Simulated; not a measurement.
## Magnetic state of GaCo from several starts

Does GaCo prefer parallel or opposed moments?

Calculated with an electronic-structure code; LDA; plane-wave spin-polarised DFT, collinear, default PAW files, self-consistent single point.

### 1. The structure

Symmetry: Pm-3m, No. 221, cubic system. The conventional cell has a = 2.878 Å, b = 2.878 Å, c = 2.878 Å, α = 90.00°, β = 90.00°, γ = 90.00°. Ga has 8 Co at 2.49 Å nearest. Nearest to Co lie 8 Ga at 2.49 Å. Farther neighbours are not listed.

### 2. Run 1 (ferro +)

The first start has every moment pointing the same way.

input.yaml

```yaml
crystal:
  lattice:
    - [2.878, 0.0, 0.0]
    - [0.0, 2.878, 0.0]
    - [0.0, 0.0, 2.878]
  atoms:
    - { symbol: Ga, position: [0.5, 0.5, 0.5] }
    - { symbol: Co, position: [0.0, 0.0, 0.0], spin: 2.0 }
magnetization:
  spin_polarized: true
kpoints:
  mp_grid: { grid: [13, 13, 13] }
hamiltonian:
  xc: lda
scf:
  occupations: { method: fermi_dirac, width: 0.1 }
checkpoint:
  write: ground.run
  compress: false
  write_wavefunctions: false
  write_every: 100000
```

Command:

```console
dft run input.yaml --threads 4 --pin off --max-ram 8192MiB --backend cpu --events-out ev --progress --plain --runs-dir out
```

Numbers of over 12 decimals in the logs are rounded to 6 here.

What it wrote:

```text
Engine: dft, aarch64-unknown-linux-gnu
Pseudopotentials: kind: paw
Pseudopotential: Ga, paw, valence charge 13, recommended cutoff 420 eV (normal), Ga.paw
Pseudopotential: Co, paw, valence charge 17, recommended cutoff 420 eV (normal), Co.paw
Functional definition: SPW92
  exchange = slater_x
  correlation = pw_c
Crystal: 2 atoms, lattice volume = 23.838 Å³
Basis set: ecut = 420 eV, 461 PW (Γ)
Bands: 20, of which v1, the nominal top of the filled ones, is band 15 counted from 1 (14 counted from 0)
Symmetry: 48 space group operations
Space group: Pm-3m (ITA 221), of the structure as read, at distance tolerance 2.9e-5 Å
Magnetic group: BNS 221.92 (UNI 1594), of the structure as read, at distance tolerance 2.9e-5 Å
k-points: 84 of 2197
Non-local potential: Ga, projectors of the file, l = 0: 2, l = 1: 2, l = 2: 3, l = 3: 1
Non-local potential: Co, projectors of the file, l = 0: 3, l = 1: 2, l = 2: 3, l = 3: 1
PAW form: soft (Blöchl's): semilocal exchange-correlation on the pseudo side does not see the compensation charge
PAW frozen core: Ga, regenerated for the run's functional, and the local potential with it (the file was generated under x = pbe(κ = 0.804, μ = 0.219515), c = pbe(β = 0.066725))
PAW frozen core: Co, regenerated for the run's functional, and the local potential with it (the file was generated under x = pbe(κ = 0.804, μ = 0.219515), c = pbe(β = 0.066725))
PAW one-centre angular grid: Ga, 590 points (default); XC on 64 Gauss nodes
PAW one-centre angular grid: Co, 590 points (default); XC on 64 Gauss nodes
Initial density: superposition of atomic densities (chi_scale 0.1, normalization cell)
Starting moments: Σ|m| = 2 μB on 1 of 2 sites
Initial wavefunctions: pseudopotential atomic-orbital guess
Functional: x = slater, c = lda
iter 1 solved again at ethr=2.44e-3 eV; its pass at ethr=3.10e-3 eV (dr2=7.32e-1 eV) is discarded
SCF iter   1: F=—  HF=-8769.403314 eV  |F-HF|=—  |Δ(HF+E_count)|=         —  Δρ=1.77e-1 (↑1.77e-1 ↓1.23e-1)  dr2=7.33e-1  dr2_m=4.78e0  M=0.318 μB ∫|m|=0.420 μB  β_m=0.30  ethr=2.44e-3  ⟨swp⟩=1.0  Hψ=18390  notcnv=0
Mixer restart at iter 1: flushing history
preconditioner: auto → none  [metal: Δε(μ)=0.005 eV  Ē_g=14.116 eV  σ=0.100 eV  W_gap=0.01  n_scr=6 (ndim 8)  ℏωp=35.7 eV  f_vac=0.000  D(μ)=1.55/eV (n_scr^D=18)  sad-step TF]
SCF iter   2: F=—  HF=-8769.255586 eV  |F-HF|=—  |Δ(HF+E_count)|=   1.48e-1  Δρ=1.15e-1 (↑1.01e-1 ↓1.15e-1)  dr2=3.49e-1  dr2_m=2.50e0  M=0.293 μB ∫|m|=0.384 μB  β_m=0.62  ethr=2.44e-3  ⟨swp⟩=2.3  Hψ=4904  notcnv=0
SCF iter   3: F=—  HF=-8772.371363 eV  |F-HF|=—  |Δ(HF+E_count)|=    3.12e0  Δρ=1.65e-1 (↑1.65e-1 ↓8.97e-2)  dr2=9.42e0  dr2_m=3.23e-1  M=0.078 μB ∫|m|=0.135 μB  β_m=0.36  ethr=1.16e-3  ⟨swp⟩=3.9  Hψ=9008  notcnv=0  defer=3  recentre
SCF iter   4: F=—  HF=-8770.360418 eV  |F-HF|=—  |Δ(HF+E_count)|=    2.01e0  Δρ=3.41e-2 (↑2.29e-2 ↓3.41e-2)  dr2=5.80e-2  dr2_m=1.73e-1  M=0.111 μB ∫|m|=0.158 μB  β_m=0.42  ethr=1.16e-3  ⟨swp⟩=3.3  Hψ=8850  notcnv=0  defer=11
SCF iter   5: F=—  HF=-8770.446367 eV  |F-HF|=—  |Δ(HF+E_count)|=   8.59e-2  Δρ=7.97e-3 (↑1.44e-3 ↓7.97e-3)  dr2=9.39e-3  dr2_m=3.58e-3  M=0.034 μB ∫|m|=0.058 μB  β_m=0.71  ethr=1.93e-4  ⟨swp⟩=2.4  Hψ=6580  notcnv=0  defer=22
SCF iter   6: F=—  HF=-8770.442238 eV  |F-HF|=—  |Δ(HF+E_count)|=   4.13e-3  Δρ=5.86e-3 (↑2.27e-3 ↓5.86e-3)  dr2=1.12e-2  dr2_m=8.04e-4  M=-0.014 μB ∫|m|=0.018 μB  β_m=0.67  ethr=3.13e-5  ⟨swp⟩=2.0  Hψ=6808  notcnv=0  defer=22
SCF iter   7: F=—  HF=-8770.445112 eV  |F-HF|=—  |Δ(HF+E_count)|=   2.87e-3  Δρ=2.28e-3 (↑1.38e-3 ↓2.28e-3)  dr2=2.31e-3  dr2_m=5.01e-5  M=-0.004 μB ∫|m|=0.004 μB  β_m=0.84  ethr=3.13e-5  ⟨swp⟩=1.7  Hψ=4057  notcnv=0  defer=22
SCF iter   8: F=—  HF=-8770.445560 eV  |F-HF|=—  |Δ(HF+E_count)|=   4.48e-4  Δρ=3.72e-4 (↑3.72e-4 ↓3.59e-4)  dr2=9.22e-5  dr2_m=7.82e-8  M=0.000 μB ∫|m|=0.000 μB  β_m=0.82  ethr=7.69e-6  ⟨swp⟩=2.0  Hψ=4014  notcnv=0  defer=23
SCF iter   9: F=—  HF=-8770.445577 eV  |F-HF|=—  |Δ(HF+E_count)|=   1.74e-5  Δρ=9.09e-5 (↑9.09e-5 ↓1.69e-5)  dr2=1.49e-6  dr2_m=5.03e-7  M=0.000 μB ∫|m|=0.000 μB  β_m=0.91  ethr=3.07e-7  ⟨swp⟩=2.1  Hψ=4772  notcnv=0  defer=23
SCF iter  10: F=—  HF=-8770.445577 eV  |F-HF|=—  |Δ(HF+E_count)|=   2.64e-7  Δρ=3.09e-5 (↑3.09e-5 ↓1.12e-5)  dr2=2.65e-7  dr2_m=2.54e-8  M=0.000 μB ∫|m|=0.000 μB  β_m=0.95  ethr=4.98e-9  ⟨swp⟩=2.1  Hψ=5109  notcnv=0  defer=23
SCF iter  11: F=—  HF=-8770.445577 eV  |F-HF|=—  |Δ(HF+E_count)|=   2.99e-8  Δρ=6.58e-6 (↑1.81e-6 ↓6.58e-6)  dr2=1.18e-8  dr2_m=1.44e-9  M=0.000 μB ∫|m|=0.000 μB  β_m=0.93  ethr=8.83e-10  ⟨swp⟩=2.1  Hψ=4323  notcnv=0  defer=23
SCF iter  12: F=—  HF=-8770.445577 eV  |F-HF|=—  |Δ(HF+E_count)|=  4.35e-10  Δρ=6.95e-7 (↑6.95e-7 ↓3.10e-7)  dr2=5.55e-11  dr2_m=4.21e-11  M=0.000 μB ∫|m|=0.000 μB  β_m=0.88  ethr=3.95e-11  ⟨swp⟩=2.0  Hψ=4241  notcnv=0  defer=23
SCF iter  13: F=-8770.445577 eV  HF=-8770.445577 eV  |F-HF|=1.64e-11  |Δ(HF+E_count)|=  4.00e-11  Δρ=1.49e-7 (↑1.43e-7 ↓1.49e-7)  dr2=1.82e-11  dr2_m=1.52e-14  M=0.000 μB ∫|m|=0.000 μB  ethr=1.00e-12  ⟨swp⟩=1.2  Hψ=9155  notcnv=0
SCF 1 converged in 13 iterations: F = -8770.445577 eV  dr2 = 1.82e-11
  greatest PAW one-centre occupation: 1.002 electrons in one spin orbital (limit 2), on the Co atom at site 1 (counted from 0), in its partial waves of l = 1
WARN: the starting moments were not kept: the SCF closed with an absolute magnetisation of 5.9e-8 μB, where they sum to 2 μB in size (1 site). That is at most 0.1 of that sum. Measured as dr2_m measures the in/out step, that magnetisation stands 1.6e-15 eV from none, at or under the dr2_threshold of 1.0e-7 eV: it is no larger than a step whose dr2_m would equal this threshold. The system may hold no moment; this SCF  [...]
SCF converged after 13 iterations
Magnetization: 0.0000 μB (15.0000 up, 15.0000 down)
Absolute magnetization: 0.0000 μB (∫|ρ↑−ρ↓|, with the PAW one-centre terms)
Spin contamination: 0.0000 ħ² per cell (⟨S²⟩ above its minimum at these occupations)
Per-site moments (μB) at R_I (Å): [(5.562322950725473e-9, 1.028124), (2.722807036902945e-8, 1.028124)]
Free energy (F): -8770.445577 eV
Harris-Foulkes:  -8770.445577 eV  (|F-HF|=1.64e-11)
Internal energy: -8770.404670 eV  (E = F + TS)
E sigma→0 (E₀):  -8770.425124 eV
Entropy (-TS):   -0.040907 eV (-20.454 meV/atom)
Fermi energy:    16.455673 eV
--- Per-component energies (eV) ---
  E_band       = -225.335513
  E_kinetic    = 573.931092
  E_local      = -4491.545853  (includes V_loc(G=0)·N_el)
  E_nonlocal   = 891.794680
  E_hartree    = 1987.834160
  E_xc         = -227.341269
  E_vxc        = -264.470332  (∫ρ·V_xc dr)
  E_paw        = -3369.607708  (= ΣΔE_a)
  E_vpaw       = -910.713597  (= ΣTr[D̂ρ^β])
  E_aug_tail   = -0.000094  (compensation charges beyond the density's cutoff)
  E_ewald      = -4137.616408
  E_core_change = 2.146731  (= ΣΔE_core)
  E_smearing   = -0.040907  (= −TS)
  E_closure    = 0.000000  (closes the sum)
  Σ components = -8770.445577   (vs F -8770.445577, Δ=0.00e0)
```

Elapsed: 2.2 s, on 4 threads of Arm Neoverse V1, shared host; peak memory 0.35 GiB.

The site moment vanishes on all atoms.

The run ends non-magnetic by the rule used here (no moment over 0.15 μB; the largest is 0.000).

### 3. Start 2: antiferro q=(0,1/2,1/2) +−

Wavevectors q are in fractions of the reciprocal vectors of the first cell as typed.

Opposed moments come next.

This order needs a doubled cell of 4 atoms.

input.yaml, the sections that differ from step 2:

```yaml
crystal:
  lattice:
    - [2.878, 0.0, 0.0]
    - [0.0, 5.756, 0.0]
    - [0.0, 2.878, 2.878]
  atoms:
    - { symbol: Ga, position: [0.5, 0.0, 0.5] }
    - { symbol: Ga, position: [0.5, 0.5, 0.5] }
    - { symbol: Co, position: [0.0, 0.0, 0.0], spin: 2.0 }
    - { symbol: Co, position: [0.0, 0.5, 0.0], spin: -2.0 }
# magnetization, kpoints, hamiltonian, scf, checkpoint: as in step 2
```

What it wrote:

```text
[...]
Crystal: 4 atoms, lattice volume = 47.676 Å³
Basis set: ecut = 420 eV, 929 PW (Γ)
Bands: 39, of which v1, the nominal top of the filled ones, is band 30 counted from 1 (29 counted from 0)
Symmetry: 16 space group operations
[...]
k-points: 196 of 2197
[...]
Starting moments: Σ|m| = 4 μB on 2 of 4 sites
Starting magnetic order: antiferromagnet; a translation exchanges its spin sublattices: spin-degenerate at every k-point
[...]
SCF iter   1: F=—  HF=-17538.519553 eV  |F-HF|=—  |Δ(HF+E_count)|=         —  Δρ=1.27e-1 (↑1.27e-1 ↓1.27e-1)  dr2=1.39e0  dr2_m=6.42e0  M=0.000 μB ∫|m|=1.333 μB  β_m=0.30  ethr=2.31e-3  ⟨swp⟩=1.5  Hψ=35090  notcnv=0
[...]
spin=Collinear: Kerker preconditioning applied to the charge; magnetization (m = ρ↑ − ρ↓) channel mixes plain (no charge-response kernel on spin).
SCF iter   2: F=—  HF=-17538.419694 eV  |F-HF|=—  |Δ(HF+E_count)|=   9.99e-2  Δρ=9.29e-2 (↑9.29e-2 ↓9.29e-2)  dr2=6.81e-1  dr2_m=3.63e0  M=0.000 μB ∫|m|=1.204 μB  β_m=0.64  ethr=2.31e-3  ⟨swp⟩=2.7  Hψ=12476  notcnv=0
[...]
SCF iter  15: F=-17540.891247 eV  HF=-17540.891247 eV  |F-HF|=1.82e-11  |Δ(HF+E_count)|=  1.82e-11  Δρ=1.00e-7 (↑1.00e-7 ↓1.00e-7)  dr2=6.40e-12  dr2_m=1.48e-12  M=0.000 μB ∫|m|=0.000 μB  ethr=1.00e-12  ⟨swp⟩=1.0  Hψ=20383  notcnv=0
SCF 1 converged in 15 iterations: F = -17540.891247 eV  dr2 = 6.40e-12
[...]
SCF converged after 15 iterations
Magnetization: 0.0000 μB (30.0000 up, 30.0000 down)
Absolute magnetization: 0.0000 μB (∫|ρ↑−ρ↓|, with the PAW one-centre terms)
[...]
Per-site moments (μB) at R_I (Å): [(-2.439746264011906e-16, 1.028124), (2.439746264011906e-16, 1.028124), (-2.52602869492335e-6, 1.028124), (2.52602869492335e-6, 1.028124)]
Free energy (F): -17540.891247 eV
[...]
Internal energy: -17540.809818 eV  (E = F + TS)
E sigma→0 (E₀):  -17540.850533 eV
Entropy (-TS):   -0.081428 eV (-20.357 meV/atom)
Fermi energy:    16.455271 eV
[...]
--- Band table (eV; the first three rows and the last of 392) ---
  k-point 0 ↑: bands = [... 26 lower, 15.2962, 15.7879, 15.7879, 15.7882, 16.2379, 18.7460, 19.6344, 21.6293, ... 5 higher]
  k-point 1 ↑: bands = [... 26 lower, 15.3227, 15.7109, 15.7111, 15.7883, 16.3022, 18.9851, 19.9915, 20.7920, ... 5 higher]
  k-point 2 ↑: bands = [... 26 lower, 15.3972, 15.5138, 15.5140, 15.7893, 16.4253, 19.1967, 19.7106, 21.0171, ... 5 higher]
  k-point 195 ↓: bands = [... 26 lower, 15.2972, 15.3009, 15.7765, 16.1020, 16.8003, 16.9689, 20.6592, 21.5174, ... 5 higher]
```

It took 32 s on 4 threads; peak memory 0.94 GiB; 2.1 min of CPU time.

The site moment vanishes on all atoms.

The run ends non-magnetic by the rule used here (no moment over 0.15 μB; the largest is 0.000).

### 4. Start 3: antiferro q=(0,0,1/2) +−

A self-consistent run from these starting moments shows which magnetic state they lead to.

This order needs a doubled cell of 4 atoms.

This run holds the same structure in another cell (b 5.756 → 2.878 Å, c 4.070 → 5.756 Å, α 45.0 → 90.0°).

input.yaml, the sections that differ from step 3:

```yaml
crystal:
  lattice:
    - [2.878, 0.0, 0.0]
    - [0.0, 2.878, 0.0]
    - [0.0, 0.0, 5.756]
  atoms:
    - { symbol: Ga, position: [0.5, 0.5, 0.25] }
    - { symbol: Ga, position: [0.5, 0.5, 0.75] }
    - { symbol: Co, position: [0.0, 0.0, 0.0], spin: 2.0 }
    - { symbol: Co, position: [0.0, 0.0, 0.5], spin: -2.0 }
kpoints:
  mp_grid: { grid: [13, 13, 7] }
# magnetization, hamiltonian, scf, checkpoint: as in step 3
```

What it wrote:

```text
[...]
Crystal: 4 atoms, lattice volume = 47.676 Å³
Basis set: ecut = 420 eV, 927 PW (Γ)
Bands: 39, of which v1, the nominal top of the filled ones, is band 30 counted from 1 (29 counted from 0)
[... 1 set-up line left out ...]
[...]
k-points: 112 of 1183
[...]
Starting moments: Σ|m| = 4 μB on 2 of 4 sites
[...]
k-point 0 ↑: bands = [... 26 lower, 15.7880, 15.7880, 15.7882, 15.7943, 16.5863, 21.6293, 21.6293, 21.6293, ... 5 higher]
  k-point 1 ↑: bands = [... 26 lower, 15.7211, 15.7211, 15.7885, 15.7940, 16.6066, 20.8928, 21.8015, 21.8015, ... 5 higher]
  k-point 2 ↑: bands = [... 26 lower, 15.5467, 15.5467, 15.7894, 15.7932, 16.7244, 19.4285, 22.2923, 22.2923, ... 5 higher]
  k-point 111 ↓: bands = [... 26 lower, 16.0992, 16.1682, 16.4529, 16.8217, 17.1131, 17.5931, 18.2933, 18.5563, ... 5 higher]
[key lines of the parts left out:]
SCF converged after 15 iterations
Magnetization: 0.0000 μB (30.0000 up, 30.0000 down)
Free energy (F): -17540.890925 eV
Fermi energy:    16.455950 eV
```

Elapsed: 19 s, on 4 threads; peak memory 0.7 GiB.

The site moment vanishes on all atoms.

The run ends non-magnetic by the rule used here (no moment over 0.15 μB; the largest is 0.000), 0.0575 meV an atom above the first run in free energy.

### 5. Run 4 (antiferro q=(1/2,1/2,1/2) +−)

A self-consistent run from these starting moments shows which magnetic state they lead to.

This order needs a doubled cell of 4 atoms.

This run holds the same structure in another cell (a 2.878 → 5.756 Å, b 2.878 → 4.070 Å, c 5.756 → 4.070 Å, α 90.0 → 60.0°, β 90.0 → 45.0°, γ 90.0 → 45.0°).

input.yaml, the sections that differ from step 4:

```yaml
crystal:
  lattice:
    - [5.756, 0.0, 0.0]
    - [2.878, 2.878, 0.0]
    - [2.878, 0.0, 2.878]
  atoms:
    - { symbol: Ga, position: [0.75, 0.5, 0.5] }
    - { symbol: Ga, position: [0.25, 0.5, 0.5] }
    - { symbol: Co, position: [0.0, 0.0, 0.0], spin: 2.0 }
    - { symbol: Co, position: [0.5, 0.0, 0.0], spin: -2.0 }
kpoints:
  mp_grid: { grid: [13, 13, 13] }
# magnetization, hamiltonian, scf, checkpoint: as in step 4
```

What it wrote:

```text
[...]
Crystal: 4 atoms, lattice volume = 47.676 Å³
Basis set: ecut = 420 eV, 941 PW (Γ)
Bands: 39, of which v1, the nominal top of the filled ones, is band 30 counted from 1 (29 counted from 0)
[... 1 set-up line left out ...]
[...]
k-points: 84 of 2197
[...]
Starting moments: Σ|m| = 4 μB on 2 of 4 sites
[...]
k-point 0 ↑: bands = [... 26 lower, 15.7873, 16.2729, 16.2729, 16.9589, 20.3818, 20.3818, 20.3818, 21.3238, ... 5 higher]
  k-point 1 ↑: bands = [... 26 lower, 15.7877, 16.1070, 16.2708, 17.1934, 19.4398, 19.4398, 20.2595, 20.7920, ... 5 higher]
  k-point 2 ↑: bands = [... 26 lower, 15.6763, 15.7886, 16.2651, 17.6999, 18.2906, 18.2906, 19.1966, 20.0340, ... 5 higher]
  k-point 83 ↓: bands = [... 26 lower, 15.0755, 15.0755, 15.1043, 15.1043, 19.4458, 19.4458, 19.6045, 19.6045, ... 5 higher]
[key lines of the parts left out:]
SCF converged after 12 iterations
Magnetization: 0.0000 μB (30.0000 up, 30.0000 down)
Free energy (F): -17540.890795 eV
Fermi energy:    16.453659 eV
```

Wall time 10 s (4 threads); peak memory 0.63 GiB.

The run ends non-magnetic by the rule used here (no moment over 0.15 μB; the largest is 0.000), 0.0900 meV an atom above the first run in free energy.

### 6. What came out

```yaml
lowest_state_found: non-magnetic
starts_that_kept_a_moment: 0 of 4
```

What this shows: None of the 4 starts keeps a moment, so these runs find no magnetism at this level; orders in larger cells may still exist. The runs' energies spread over 0.11 meV an atom.

**Limits.** The k meshes of the cells are not all equivalent, which blurs small differences. Only free energies at a smearing of 0.1 eV are compared; with states at the Fermi level the differences shift at zero width. Only the starts of this study were tried, which is no proof of the ground state: further patterns and wavevectors are not in the ranking. The cell is a database entry; whether it is the phase that this substance takes at low temperature was not checked, so the results belong to this structure alone.

[Logs and program files are shortened in this print: banners, set-up blocks, solver, clock and traceback lines can be left out without a mark of their own.]

[Logs are printed without paths, hosts, clocks, repeated set-up lines and the standing remarks that a program may print on its own settings, such as how far it seeks lower states.]

[Hosts, paths, dates, database ids (printed as entryN), source tags and the programs' standing remarks are cut or masked in the printed files.]

[Where a cell is said to come from a database of computed structures, the database is the Materials Project.]
